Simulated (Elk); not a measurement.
# Optical spectrum of LiBr, level by level

Aim: to see which settings the spectrum of LiBr depends on, and what each costs.

Main program and level: Elk 11.2.3 (patched build); DFT, PBE, all-electron APW+lo, Dirac cores, scalar-relativistic bands, independent-particle optical response without local fields.

### Step 1. Set-up

The structure is cubic, space group Fm-3m (No. 225). The conventional cell has a = 5.501 Å, b = 5.501 Å, c = 5.501 Å, α = 90.00°, β = 90.00°, γ = 90.00°. Nearest to Br lie 6 Li at 2.75 Å. Nearest to Li lie 6 Br at 2.75 Å. Farther neighbours and most contacts between anions are not listed.

### Step 2. Ground state

The self-consistent density comes first; it also tells whether there is a gap, which decides the occupations and the need for a Drude term.

This step: DFT, PBE, all-electron APW+lo, Dirac cores, scalar-relativistic bands, ground state (Elk 11.2.3 (patched build)).

File elk.in:

```
tasks
  0
  120

xctype
  20

nempty
  14

lorbcnd
  .true.

rgkmax
  7.0

swidth
  0.0018375

maxscl
  100

epsengy
  1e-05

sppath
  './'

avec
  0.000000000000 5.197975164702 5.197975164702
  5.197975164702 0.000000000000 5.197975164702
  5.197975164702 5.197975164702 0.000000000000

atoms
  2
  'Br.in'
  1
  0.500000000000 0.500000000000 0.500000000000   0.000 0.000 0.000
  'Li.in'
  1
  0.000000000000 0.000000000000 0.000000000000   0.000 0.000 0.000

ngridk
  11 11 11
```

Run with:

```sh
OMP_NUM_THREADS=4 elk
```

Numbers of over 12 decimals in the logs are rounded to 6 here.

Output:

```text
┌─────────────────────────┐
│ Elk code version 11.2.3 │
└─────────────────────────┘

All units are atomic (Hartree, Bohr, etc.)

┌─────────────────────────────────────────────────┐
│ Ground-state run starting from atomic densities │
└─────────────────────────────────────────────────┘

Lattice vectors :
   0.000000000       5.197975165       5.197975165
   5.197975165       0.000000000       5.197975165
   5.197975165       5.197975165       0.000000000

Reciprocal lattice vectors :
 -0.6043877768      0.6043877768      0.6043877768
[...]
Charges :
 core                        :    18.00000000
 valence                     :    20.00000000
 interstitial                :    2.364308279
 muffin-tins (core leakage)
  species : 1 (Br)
   atom 1                    :    33.54963373     (  0.2302101462E-04)
  species : 2 (Li)
   atom 1                    :    2.086057990     (   0.000000000    )
 total in muffin-tins        :    35.63569172
 total calculated charge     :    37.99997924
 total charge                :    38.00000000
 error                       :   0.2075842718E-04

┌──────────────────────────────┐
│ Self-consistent loop stopped │
└──────────────────────────────┘

Wrote STATE.OUT
[key lines of the parts left out:]
total energy                :     -2614.2829873584
```

Elapsed: 8.3 s, on 4 threads of Arm Neoverse V2, shared host; peak memory 0.1 GiB; 26 s of CPU time.

Numbers from this step:

| Property | Result |
| --- | --- |
| total energy | -2614 Ha |
| Fermi energy | 1.897 eV |
| DOS at the Fermi level | 2.00e-9 states/eV/cell |
| gap on the k-mesh | 4.937 eV |
| direct gap on the mesh | 4.942 eV |

There is a gap, 4.94 eV on this mesh (points off the mesh can give less), so no carriers' term is needed.

### Step 3. Independent particles

With the density converged, the vertical transitions are summed over the zone.

This step: DFT, PBE, all-electron APW+lo, Dirac cores, scalar-relativistic bands, independent-particle optical response without local fields (Elk 11.2.3 (patched build)).

elk.in, as its differences from that of step 2:

```diff
@@ -1,4 +1,6 @@
 tasks
-  0
-  120
+  121
+
+optcomp
+  1 1
 
@@ -17,9 +19,7 @@
 swidth
-  0.0018375
+  0.0055124
 
-maxscl
-  100
-
-epsengy
-  1e-05
+wplot
+  400 100 0
+  0.0 0.80849
```

Run with:

```sh
OMP_NUM_THREADS=4 elk
```

Output:

```text
┌─────────────────────────────────┐
│ Elk code version 11.2.3 started │
└─────────────────────────────────┘

Info(readinput): the functional depends on the density's gradient
 muffin-tin radial points multiplied by    2.00000
 (not where nrmtscf is given)

┌────────────────────┐
│ Current task : 121 │
└────────────────────┘

Info(findsymcrys): atomic basis shift (lattice) :
  0.5000000000      0.5000000000      0.5000000000
See GEOMETRY.OUT for new atomic positions

Info(dielectric):
 dielectric tensor written to EPSILON_ij.OUT
 optical conductivity written to SIGMA_ij.OUT
 for components
  i = 1, j = 1

┌──────────────────┐
│ Elk code stopped │
└──────────────────┘
```

It took 1.6 s on 4 threads; peak memory 0.04 GiB; 6.2 s of CPU time.

Numbers from this step:

```
electronic dielectric constant ε∞, mean over x, y and z (by symmetry where fewer were run) : 3.727
main peak of Im epsilon, first axis                                                        : 7.711 eV
```

The Im ε, E ∥ x has structure finer than the step of the table below, so its rows give means over 0.5 eV, whole bins alone (the curve runs from 0 to 21.9 eV). Peaks (eV: height): 7.04: 6.13, 7.70: 8.43, 8.80: 7.98.

Values under the direct gap are tails of Lorentzian lines. The Im ε, E ∥ x by photon energy; means over each step:

| photon energy (eV) | Im ε, E ∥ x |
| --- | --- |
| 0.5 | 0.00615 |
| 1.0 | 0.0127 |
| 1.5 | 0.0199 |
| 2.0 | 0.0284 |
| 2.5 | 0.0391 |
| 3.0 | 0.0533 |
| 3.5 | 0.0737 |
| 4.0 | 0.107 |
| 4.5 | 0.177 |
| 5.0 | 0.455 |
| 5.5 | 1.14 |
| 6.0 | 2.88 |
| 6.5 | 4.55 |
| 7.0 | 5.08 |
| 7.5 | 7.04 |
| 8.0 | 5.51 |
| 8.5 | 6.35 |
| 9.0 | 7.27 |
| 9.5 | 5.98 |
| 10.0 | 4.68 |
| 10.5 | 4.01 |
| 11.0 | 3.08 |
| 11.5 | 2.23 |
| 12.0 | 1.75 |
| 12.5 | 1.17 |
| 13.0 | 0.907 |
| 13.5 | 0.846 |
| 14.0 | 0.687 |
| 14.5 | 0.750 |
| 15.0 | 0.741 |
| 15.5 | 0.628 |
| 16.0 | 0.689 |
| 16.5 | 0.662 |
| 17.0 | 0.676 |
| 17.5 | 0.583 |
| 18.0 | 0.565 |
| 18.5 | 0.707 |
| 19.0 | 0.612 |
| 19.5 | 0.555 |
| 20.0 | 0.370 |
| 20.5 | 0.317 |
| 21.0 | 0.264 |
| 21.5 | 0.222 |

### Step 4. RPA with local fields

Local fields let the induced charge screen the field inside the cell, which as a rule lowers ε, most along directions where the density is uneven.

This step: DFT, PBE, all-electron APW+lo, Dirac cores, scalar-relativistic bands, RPA, optical limit (Elk 11.2.3 (patched build)).

elk.in, as its differences from that of step 3:

```diff
@@ -1,3 +1,9 @@
 tasks
-  121
+  320
+
+fxctype
+  1
+
+gmaxrf
+  2.2
```

Run with:

```sh
OMP_NUM_THREADS=4 elk
```

Output:

```text
┌─────────────────────────────────┐
│ Elk code version 11.2.3 started │
└─────────────────────────────────┘

Info(readinput): the functional depends on the density's gradient
 muffin-tin radial points multiplied by    2.00000
 (not where nrmtscf is given)

┌────────────────────┐
│ Current task : 320 │
└────────────────────┘

Info(findsymcrys): atomic basis shift (lattice) :
  0.5000000000      0.5000000000      0.5000000000
See GEOMETRY.OUT for new atomic positions

Info(tddftlr):
 Dielectric tensor written to EPSILON_TDDFT_ij.OUT
 Inverse written to EPSINV_TDDFT_ij.OUT
 Macroscopic part written to EPSM_TDDFT_ij.OUT
 for components
  i = 1, j = 1

 Faraday angle parameters Δδ and Δβ written to FARADAY.OUT
 MOKE Kerr angle written to KERR_TDDFT.OUT
 Magnetic linear dichroism (MLD) spectrum written to MLD.OUT

 Note that the q-vector is zero and therefore the head of the
 tensor is a 3 × 3 matrix and the wings are 3 × ngrf matrices

┌──────────────────┐
│ Elk code stopped │
└──────────────────┘
```

Wall time 4.9 min (4 threads); peak memory 0.13 GiB.

Read-outs, printed or worked out from the files:

```
electronic dielectric constant ε∞, mean over x, y and z (by symmetry where fewer were run) : 3.141
main peak of Im epsilon, first axis                                                        : 7.827 eV
```

The runs together. Im ε against photon energy; read off at these points:

| photon energy (eV) | base run | RPA with local fields |
| --- | --- | --- |
| 0.00 | 0 | - |
| 0.50 | 0.00614 | 0.00457 |
| 1.00 | 0.0126 | 0.00939 |
| 1.50 | 0.0199 | 0.0148 |
| 2.00 | 0.0284 | 0.0211 |
| 2.50 | 0.0390 | 0.0291 |
| 3.00 | 0.0531 | 0.0396 |
| 3.50 | 0.0732 | 0.0549 |
| 4.00 | 0.106 | 0.0797 |
| 4.50 | 0.171 | 0.131 |
| 5.00 | 0.419 | 0.339 |
| 5.50 | 1.08 | 0.876 |
| 6.00 | 2.85 | 2.20 |
| 6.50 | 4.75 | 3.73 |
| 7.00 | 5.93 | 4.40 |
| 7.50 | 7.45 | 4.79 |
| 7.70 | 8.43 | 5.91 |
| 7.81 | 8.20 | 6.18 |
| 8.00 | 4.88 | 4.20 |
| 8.50 | 6.46 | 3.26 |
| 8.80 | 7.98 | 4.15 |
| 9.00 | 7.19 | 4.13 |
| 9.50 | 5.74 | 3.49 |
| 10.00 | 4.52 | 3.54 |
| 10.50 | 4.15 | 3.14 |
| 11.00 | 3.19 | 3.47 |
| 11.50 | 2.31 | 2.77 |
| 12.00 | 1.87 | 2.95 |
| 12.50 | 1.25 | 1.73 |
| 13.00 | 0.892 | 1.23 |
| 13.50 | 0.931 | 0.977 |
| 14.00 | 0.669 | 0.676 |
| 14.50 | 0.789 | 0.727 |
| 15.00 | 0.770 | 0.755 |
| 15.50 | 0.632 | 0.522 |
| 16.00 | 0.715 | 0.579 |
| 16.50 | 0.673 | 0.566 |
| 17.00 | 0.696 | 0.519 |
| 17.50 | 0.569 | 0.571 |
| 18.00 | 0.569 | 0.438 |
| 18.50 | 0.738 | 0.494 |
| 19.00 | 0.584 | 0.570 |
| 19.50 | 0.566 | 0.639 |
| 20.00 | 0.363 | 0.589 |
| 20.50 | 0.321 | 0.593 |
| 21.00 | 0.254 | 0.458 |
| 21.50 | 0.232 | 0.375 |

ε∞ goes from 3.73 to 3.14 and the main peak goes from 7.71 to 7.83 eV, at 31 times the base run's time with the bands' step included (this step alone took 4.9 min, against 1.6 s).

### Step 5. ALDA kernel

The adiabatic LDA kernel adds short-range exchange and correlation to the response; in crystals it binds no excitons.

This step: DFT, PBE, all-electron APW+lo, Dirac cores, scalar-relativistic bands, linear-response TDDFT with the ALDA kernel, optical limit (Elk 11.2.3 (patched build)).

elk.in, as its differences from that of step 4:

```diff
@@ -4,3 +4,3 @@
 fxctype
-  1
+  3
```

Run with:

```sh
OMP_NUM_THREADS=4 elk
```

Output:

```text
┌─────────────────────────────────┐
│ Elk code version 11.2.3 started │
└─────────────────────────────────┘

Info(readinput): the functional depends on the density's gradient
 muffin-tin radial points multiplied by    2.00000
 (not where nrmtscf is given)

┌────────────────────┐
│ Current task : 320 │
└────────────────────┘

Info(findsymcrys): atomic basis shift (lattice) :
  0.5000000000      0.5000000000      0.5000000000
See GEOMETRY.OUT for new atomic positions

Info(tddftlr):
 Dielectric tensor written to EPSILON_TDDFT_ij.OUT
 Inverse written to EPSINV_TDDFT_ij.OUT
 Macroscopic part written to EPSM_TDDFT_ij.OUT
 for components
  i = 1, j = 1

 Faraday angle parameters Δδ and Δβ written to FARADAY.OUT
 MOKE Kerr angle written to KERR_TDDFT.OUT
 Magnetic linear dichroism (MLD) spectrum written to MLD.OUT

 Note that the q-vector is zero and therefore the head of the
 tensor is a 3 × 3 matrix and the wings are 3 × ngrf matrices

┌──────────────────┐
│ Elk code stopped │
└──────────────────┘
```

Run time: 4.9 min. Hardware: 4 threads; peak memory 0.12 GiB; 17 min of CPU time.

Numbers from this step:

* electronic dielectric constant ε∞, mean over x, y and z (by symmetry where fewer were run): 3.380
* main peak of Im epsilon, first axis: 7.623 eV

The Im ε has structure finer than the step of the table below, so its rows give means over 0.5 eV, whole bins alone (the curve runs from 0.0550 to 21.9 eV). Peaks (eV: height): RPA with local fields 7.04: 4.63, 7.81: 6.18, 8.91: 4.27; ALDA kernel 6.55: 5.12, 7.04: 5.65, 7.65: 6.73, 8.86: 4.57.

The runs together. The Im ε by photon energy; means over each step:

| photon energy (eV) | RPA with local fields | ALDA kernel |
| --- | --- | --- |
| 0.5 | 0.00458 | 0.00546 |
| 1.0 | 0.00941 | 0.0112 |
| 1.5 | 0.0148 | 0.0177 |
| 2.0 | 0.0212 | 0.0255 |
| 2.5 | 0.0292 | 0.0352 |
| 3.0 | 0.0398 | 0.0485 |
| 3.5 | 0.0553 | 0.0679 |
| 4.0 | 0.0807 | 0.101 |
| 4.5 | 0.137 | 0.174 |
| 5.0 | 0.368 | 0.483 |
| 5.5 | 0.917 | 1.26 |
| 6.0 | 2.23 | 3.14 |
| 6.5 | 3.61 | 4.76 |
| 7.0 | 3.83 | 4.74 |
| 7.5 | 4.71 | 5.85 |
| 8.0 | 4.31 | 4.17 |
| 8.5 | 3.25 | 3.57 |
| 9.0 | 4.02 | 4.28 |
| 9.5 | 3.60 | 3.95 |
| 10.0 | 3.55 | 3.83 |
| 10.5 | 3.20 | 3.50 |
| 11.0 | 3.36 | 3.42 |
| 11.5 | 2.80 | 2.58 |
| 12.0 | 2.67 | 2.25 |
| 12.5 | 1.68 | 1.39 |
| 13.0 | 1.22 | 1.07 |
| 13.5 | 0.923 | 0.878 |
| 14.0 | 0.700 | 0.684 |
| 14.5 | 0.695 | 0.693 |
| 15.0 | 0.716 | 0.705 |
| 15.5 | 0.545 | 0.547 |
| 16.0 | 0.574 | 0.584 |
| 16.5 | 0.554 | 0.567 |
| 17.0 | 0.534 | 0.551 |
| 17.5 | 0.537 | 0.543 |
| 18.0 | 0.436 | 0.460 |
| 18.5 | 0.494 | 0.551 |
| 19.0 | 0.582 | 0.618 |
| 19.5 | 0.645 | 0.658 |
| 20.0 | 0.623 | 0.553 |
| 20.5 | 0.560 | 0.470 |
| 21.0 | 0.462 | 0.379 |
| 21.5 | 0.381 | 0.319 |

Against “RPA with local fields”: ε∞ goes from 3.14 to 3.38 and the main peak goes from 7.83 to 7.62 eV, at about the same cost with the bands' step included (this step alone took 4.9 min, against 4.9 min).

### Step 6. Runs side by side

Times include the step that made the bands; memory is that of the last step alone.

Times are for 4 threads of Arm Neoverse V2, shared host. The series side by side:

| no. | run | electronic dielectric constant ε∞, mean over x, y and z (by symmetry where fewer were run) | main peak of Im epsilon, first axis (eV) | time | memory (GiB) |
| --- | --- | --- | --- | --- | --- |
| 1 | independent particles | 3.727 | 7.711 | 9.9 s | 0.04 |
| 2 | RPA with local fields | 3.141 | 7.827 | 5.1 min | 0.13 |
| 3 | ALDA kernel | 3.380 | 7.623 | 5 min | 0.12 |

### Step 7. Summary of results

* electronic dielectric constant ε∞, mean over x, y and z (by symmetry where fewer were run) (independent particles): 3.73
* main peak of Im epsilon, first axis: 7.71 eV

**Reading.** ε∞ moves most in “RPA with local fields” (-16 %) and “ALDA kernel, local fields included” (-9 %). On the mesh the gap is 4.94 eV and the least direct gap 4.94 eV. Across the runs of step 6 the electronic dielectric constant ε∞, mean over x, y and z (by symmetry where fewer were run) runs from 3.14 (RPA with local fields) to 3.73 (independent particles), while the wall time spans a factor of 31. In the base spectrum excitons and phonon-assisted transitions are missing, and so are local fields; PBE gaps are as a rule too small, which pulls the onset down and ε∞ up. The sum runs over mesh points, so small or evenly spaced maxima can still be ripples of the mesh.

[Machine, clock and banner lines and Python warnings are left out of the logs.]

[Logs are printed without paths, hosts, clocks, repeated set-up lines and the standing remarks that a program may print on its own settings, such as how far it seeks lower states.]

[Hosts, paths, dates, database ids (printed as entryN), source tags and the programs' standing remarks are cut or masked in the printed files.]
